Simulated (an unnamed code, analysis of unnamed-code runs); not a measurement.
# The vacancy V_S (site 2) in SrAl2S4 (Cccm) at charge 0, part 2 of 2

One charge state (0) of a vacancy in SrAl2S4 (Cccm), run in a cell of 56 host atoms with 1 S taken out.

unnamed code; plane-wave PAW DFT, PBEsol; relaxation and single points of a defect supercell.

So far: Set-up; Relaxing the atoms, PBEsol.

**3. Single point**

Level of this step: plane-wave PAW DFT, PBEsol; single point of a neutral defect supercell on the structure relaxed with PBEsol (unnamed code).

This run also reports how far each state near the gap is spread.

q0.point/input.yaml

```yaml
crystal:
  checkpoint: "../q0.relax_smeared.run"
  host: checkpoint
basis:
  ecutwfc: 700
  xc_grid: 2
hamiltonian:
  xc: pbesol
kpoints:
  mp_grid: { grid: [1, 1, 1] }
scf:
  occupations: { method: fermi_dirac, width: 0.01 }
  max_iter: 100
output:
  forces: true
  eigenvalues: true
  charged_corrections:
    epsilon: [5.15, 4.65, 4.64]
    static_epsilon: [9.32, 8.46, 7.92]
    defect_position: [0.417431, 0.417431, 0.832569]
  eigenstates: { localisation: true }
  populations: true
  band_densities: [{ bands: [v1, v1] }, { bands: [c1, c1] }]
  write_density: true
  write_potential: true
  volumetric_format: npy
  elf: true
checkpoint:
  read: "../q0.relax_smeared.run"
  write: "../q0.point.run"
  compress: false
  write_wavefunctions: false
  write_every: 100000
```

On the command line:

```
> dft run input.yaml --threads 4 --pin off --max-ram 7536MiB --backend cpu --events-out ev --progress --plain --runs-dir out
```

Numbers of over 12 decimals in the logs are rounded to 6 here.

What it wrote:

```text
[...]
crystal.checkpoint: the structure is that of <dir>, a `relax` run, at its step 7: its result, under pbesol at a charge of 0 e; 55 atoms read, 0 with a starting moment; crystal.structure_sha256 for this input is
[...]
Crystal: 55 atoms, lattice volume = 1277.713 Å³
Basis set: ecut = 700 eV, 53781 PW (Γ), exchange–correlation on 256×216×216 points (8 copies of the dense FFT grid, shifted against one another)
Bands: 212, of which v1, the nominal top of the filled ones, is band 157 counted from 1 (156 counted from 0)
Symmetry: 1 space group operations
[...]
k-points: 1
[...]
SCF iter   1: F=—  HF=-63841.197078 eV  |F-HF|=—  |Δ(HF+E_count)|=         —  Δρ=1.70e-6  dr2=5.09e-8  ethr=5.13e-11  ⟨swp⟩=4.0  Hψ=522  notcnv=0
[...]
SCF iter   2: F=-63841.197078 eV  HF=-63841.197078 eV  |F-HF|=3.24e-8  |Δ(HF+E_count)|=   3.02e-8  Δρ=9.70e-7  dr2=1.80e-8  ethr=1.62e-11  ⟨swp⟩=9.0  Hψ=1227  notcnv=0
SCF 1 converged in 2 iterations: F = -63841.197078 eV  dr2 = 1.80e-8
[...]
SCF converged after 2 iterations
Free energy (F): -63841.197078 eV
[...]
Internal energy: -63841.197078 eV  (E = F + TS)
E sigma→0 (E₀):  -63841.197078 eV
Fermi energy:    6.582120 eV
[...]
--- Forces (eV/Å), atoms counted from 1 ---
  atom   1  Sr     0.00174593    -0.00059847     0.00206797
  atom   2  Sr    -0.00009802     0.00048025    -0.00204490
  [... 3 atoms left out ...]
  atom   6  Sr     0.00260468    -0.00128809    -0.00132644
  [... 1 atom left out ...]
  atom   8  Sr    -0.00046977    -0.00044053    -0.00101694
  [... 3 atoms left out ...]
  atom  12  Al     0.00241236    -0.00100304    -0.00169966
  [... 1 atom left out ...]
  atom  14  Al    -0.00012359     0.00277631    -0.00033849
  [... 6 atoms left out ...]
  atom  21  Al    -0.00020895     0.00032561    -0.00321279
  [... 6 atoms left out ...]
  atom  28  S      0.00020988    -0.00102940     0.00141061
  [... 1 atom left out ...]
  atom  30  S      0.00147136    -0.00008045    -0.00080067
  [... 17 atoms left out ...]
  atom  48  S     -0.00002910    -0.00131304     0.00528731
  atom  49  S      0.00079045    -0.00111007     0.00125586
  [... 2 atoms left out ...]
  atom  52  S      0.00047458     0.00051342     0.00014606
  [... 3 atoms left out ...]
  max |Σ_I F_I| component: 3.56e-5 eV/Å
--- Band table (eV) ---
[...]
--- Löwdin populations: 55 sites ---
  site symbol       q [e]
     0     Sr      8.3157
     1     Sr      8.3176
  [... 3 atoms left out ...]
     5     Sr      8.3103
  [... 1 atom left out ...]
     7     Sr      8.3103
  [... 3 atoms left out ...]
    11     Al      2.7374
  [... 1 atom left out ...]
    13     Al      2.7377
  [... 6 atoms left out ...]
    20     Al      2.4507
  [... 6 atoms left out ...]
    27      S      6.5773
  [... 1 atom left out ...]
    29      S      6.5775
  [... 17 atoms left out ...]
    47      S      6.6038
    48      S      6.5771
  [... 2 atoms left out ...]
    51      S      6.5771
  [... 3 atoms left out ...]
  spilling = 0.012421 (of n_electrons = 314.000000)
--- Band densities, each state counted as filled ---
  window                                       electrons  max residual (eV)  cut levels
  bands: [v1, v1]                               2.000000             1.3e-9           0
  bands: [c1, c1]                               2.000000             3.2e-5           0
```

The job ended after 4.4 s (4 threads of AMD EPYC 9R45, shared host; peak memory 2.4 GiB).

From eigenstates.tsv, first k-point; energies on the run's zero. The participation number counts the atoms that a state is spread over, of 55; bands count from 0.

```
spin  band  energy (eV)  occupation  participation  largest share on  share
both   151        4.071        2.00           15.3               S54   0.13
both   152        4.114        2.00           28.9               S54   0.09
both   153        4.187        2.00           19.0               S41   0.07
both   154        4.243        2.00           19.7               S36   0.07
both   155        4.272        2.00           17.9               S48   0.10
both   156        5.208        2.00            6.1              Al12   0.25
both   157        7.956        0.00            9.6              Al12   0.21
both   158        8.120        0.00           40.6               Sr1   0.05
both   159        8.235        0.00           48.7               Sr8   0.04
both   160        8.266        0.00           48.5               Sr6   0.04
both   161        8.399        0.00           13.5              Al14   0.16
```

Under PBEsol at the zone centre alone, the highest filled state is spread over 6 of 55 atoms, and the lowest empty one, 2.75 eV above it, is spread over 10 of 55 atoms.

Valence electrons by atom (Löwdin), nearest atoms first, with the excess over far atoms of the same element, which can also hold differences between inequivalent host sites (the log counts sites from 0):

```
atom  distance from the centre (Å)  electrons  excess
Al14                          2.10      2.738   0.285
Al12                          2.11      2.737   0.284
 Sr6                          3.17      8.310  -0.005
 Sr8                          3.19      8.310  -0.005
 S49                          3.41      6.577   0.006
 S52                          3.42      6.577   0.006
 S48                          3.55      6.604   0.032
 S30                          3.66      6.577   0.006
```

Smooth density of the highest filled band in the bc plane at fractional x = 0.417, through the centre, with atoms of Sr and Al and S within 0.45 Å of it.

Ten even steps from '0' (0.00 Å⁻³) to '9' (0.15 Å⁻³), each cell a mean:
```
0000000000000000000000000000000000
0000000000000112221000000000000000
0000000000001124663100000000000000
0000000000001235896100000000000000
0000000000000135798300000000000000
0000000000000123555310000000000000
0000000000000011222100000000000000
0000000000000000110000000000000000
0000000000000000000000000000000000
0000000000000000000000000000000000
0000000000000000000000000000000000
0000000000000000000000000000000000
0000000000000000000000000000000000
0000000000000000000000000000000000
0000000000000000000000000000000000
0000000000000000000000000000000000
0000000000000000000000000000000000
0000000000000000000000000000000000
0000000000000000000000000000000000
0000000000000000000000000000000000
0000000000000000000000000000000000
0000000000000000000000000000000000
0000000000000000000000000000000000
0000000000000000000000000000000000
```
Columns run along b (12.0 Å), rows up along c (11.9 Å). Atoms in or near the plane, at fractional coordinates: Sr at (0.87, 0.12), Sr at (0.87, 0.63), Al at (0.62, 0.38), Al at (0.60, 0.87), Al at (0.13, 0.37), Al at (0.13, 0.87), S at (0.92, 0.33), S at (0.92, 0.83), S at (0.42, 0.33).

Smooth density of the lowest empty band in the bc plane at fractional x = 0.417, through the centre, with atoms of Sr and Al and S within 0.45 Å of it.

Values in Å⁻³, 13 rows by 16 columns, each cell a mean:
```
0.000 0.000 0.000 0.000 0.000 0.000 0.005 0.023 0.038 0.011 0.002 0.001 0.000 0.000 0.000 0.000
0.000 0.000 0.000 0.000 0.001 0.001 0.002 0.029 0.067 0.021 0.005 0.000 0.001 0.000 0.001 0.002
0.000 0.001 0.000 0.000 0.001 0.003 0.003 0.004 0.024 0.019 0.007 0.000 0.001 0.000 0.001 0.002
0.000 0.001 0.000 0.000 0.001 0.003 0.006 0.006 0.002 0.003 0.002 0.000 0.001 0.001 0.000 0.000
0.000 0.000 0.000 0.000 0.000 0.001 0.002 0.003 0.002 0.000 0.000 0.000 0.000 0.001 0.000 0.000
0.000 0.000 0.000 0.000 0.000 0.000 0.000 0.000 0.000 0.000 0.000 0.000 0.000 0.000 0.000 0.000
0.000 0.000 0.000 0.000 0.000 0.000 0.000 0.000 0.000 0.000 0.000 0.000 0.000 0.000 0.000 0.000
0.000 0.000 0.000 0.000 0.000 0.000 0.000 0.000 0.000 0.001 0.001 0.000 0.000 0.000 0.000 0.000
0.000 0.000 0.000 0.001 0.000 0.001 0.000 0.000 0.000 0.000 0.000 0.000 0.000 0.000 0.000 0.000
0.000 0.000 0.000 0.000 0.000 0.000 0.000 0.000 0.000 0.000 0.000 0.000 0.000 0.000 0.000 0.000
0.000 0.000 0.000 0.000 0.000 0.000 0.000 0.000 0.000 0.000 0.001 0.001 0.000 0.001 0.001 0.001
0.000 0.000 0.000 0.000 0.000 0.000 0.000 0.000 0.001 0.002 0.001 0.002 0.001 0.002 0.006 0.003
0.001 0.000 0.000 0.000 0.000 0.000 0.001 0.003 0.002 0.008 0.004 0.001 0.000 0.001 0.001 0.001
```
Columns run along b (12.0 Å), rows up along c (11.9 Å). Atoms in or near the plane, at fractional coordinates: Sr at (0.87, 0.12), Sr at (0.87, 0.63), Al at (0.62, 0.38), Al at (0.60, 0.87), Al at (0.13, 0.37), Al at (0.13, 0.87), S at (0.92, 0.33), S at (0.92, 0.83), S at (0.42, 0.33).

Valence density in the bc plane at fractional x = 0.417, through the centre, with atoms of Sr and Al and S within 0.45 Å of it. It is the smooth field of the valence electrons, not physical close to the nuclei.

Values in e/Å³, 13 rows by 16 columns, each cell a mean:
```
0.1 0.4 0.5 0.2 0.0 0.0 0.0 0.0 0.1 0.3 0.3 0.1 0.0 0.1 0.2 0.1
0.3 0.1 0.2 0.1 0.0 0.0 0.0 0.1 0.2 0.1 0.1 0.1 0.1 0.5 0.9 0.8
0.4 0.2 0.2 0.1 0.0 0.0 0.0 0.1 0.2 0.1 0.2 0.1 0.1 0.3 0.8 0.9
0.1 0.1 0.1 0.1 0.0 0.0 0.0 0.1 0.1 0.1 0.1 0.1 0.1 0.2 0.2 0.3
0.1 0.1 0.1 0.0 0.0 0.0 0.0 0.0 0.1 0.1 0.1 0.1 0.7 1.8 0.8 0.1
0.2 0.6 0.5 0.1 0.0 0.0 0.0 0.0 0.1 0.4 0.4 0.1 0.5 2.0 1.4 0.2
0.2 0.6 0.7 0.2 0.0 0.0 0.0 0.0 0.1 0.4 0.4 0.1 0.1 0.2 0.2 0.1
0.2 0.2 0.2 0.1 0.1 0.3 0.6 0.4 0.2 0.2 0.2 0.1 0.1 0.3 0.6 0.4
0.4 0.1 0.2 0.1 0.1 0.6 0.8 0.9 0.4 0.1 0.2 0.1 0.1 0.6 0.8 0.9
0.3 0.1 0.2 0.1 0.0 0.2 0.6 0.7 0.2 0.1 0.2 0.1 0.1 0.2 0.6 0.7
0.1 0.1 0.1 0.0 0.0 0.0 0.0 0.1 0.1 0.1 0.1 0.1 0.3 0.6 0.2 0.1
0.1 0.3 0.2 0.1 0.0 0.0 0.0 0.0 0.1 0.3 0.2 0.1 0.8 2.5 1.4 0.1
0.2 0.8 0.8 0.2 0.0 0.0 0.0 0.0 0.2 0.6 0.6 0.2 0.2 0.9 0.7 0.1
```
Columns run along b (12.0 Å), rows up along c (11.9 Å). Atoms in or near the plane, at fractional coordinates: Sr at (0.87, 0.12), Sr at (0.87, 0.63), Al at (0.62, 0.38), Al at (0.60, 0.87), Al at (0.13, 0.37), Al at (0.13, 0.87), S at (0.92, 0.33), S at (0.92, 0.83), S at (0.42, 0.33).

From the caveats of place-levels on the PBEsol run of this state at the zone centre alone, each cut to its opening words:

- charge 0: its only k-point is the zone centre, where a defect's energies can be off by tenths of an eV or more
- charge 0: its displacements don't fall off away from the defect: farther atoms stand 0.017 Å off the host's places

**4. Outcome**

| Item | Value |
| --- | --- |
| charge | 0 |
| total moment | none, the run has no spin polarisation |
| energy gained in the first finished relaxation of this state as set up | 1.98 eV, from the randomly displaced start |
| largest displacement from the ideal sites | 0.18 Å |
| atoms nearest to the centre | Al 2.10, Al 2.11, Sr 3.17, Sr 3.19, S 3.41, S 3.42 Å |
| highest filled state at the first k-point | spread over 6 of 55 atoms |
| lowest empty state at the first k-point | 2.75 eV above it, spread over 10 of 55 atoms |

**Reading.** At charge 0 the cell relaxes by 1.98 eV from its start (a figure that depends in part on that start) in its first finished relaxation; after the last one (PBEsol) atoms stand up to 0.18 Å from the ideal sites; at the first k-point the highest filled state is spread over 6 of 55 atoms and the lowest empty one lies 2.75 eV above it. place-levels (PBEsol) holds charge 0 at 0 μB, and puts (+1/0) at 1.00 eV above the valence top, with a gap of 3.80 eV. The energy fell by 1.984 eV from the randomly displaced start; against the sites as typed, Al14 ends farthest off, by 0.18 Å, once the mean shift is taken out. Limits: sampling at the zone centre alone can move energies of charged and open-shell states by tenths of an eV or more in cells of this size; PBEsol makes the gap too small and tends to spread out bound carriers.

[Logs are printed without paths, hosts, clocks, repeated set-up lines and the standing remarks that a program may print on its own settings, such as how far it seeks lower states.]

[Hosts, paths, dates, database ids (printed as entryN), source tags and the programs' standing remarks are cut or masked in the printed files.]

[A defect's name tells the site on which it was built; relaxed atoms can leave that site.]

[For some hosts the program warned that the k-mesh of the response run may be too coarse for force constants and the static dielectric constant; such warnings are not shown here.]
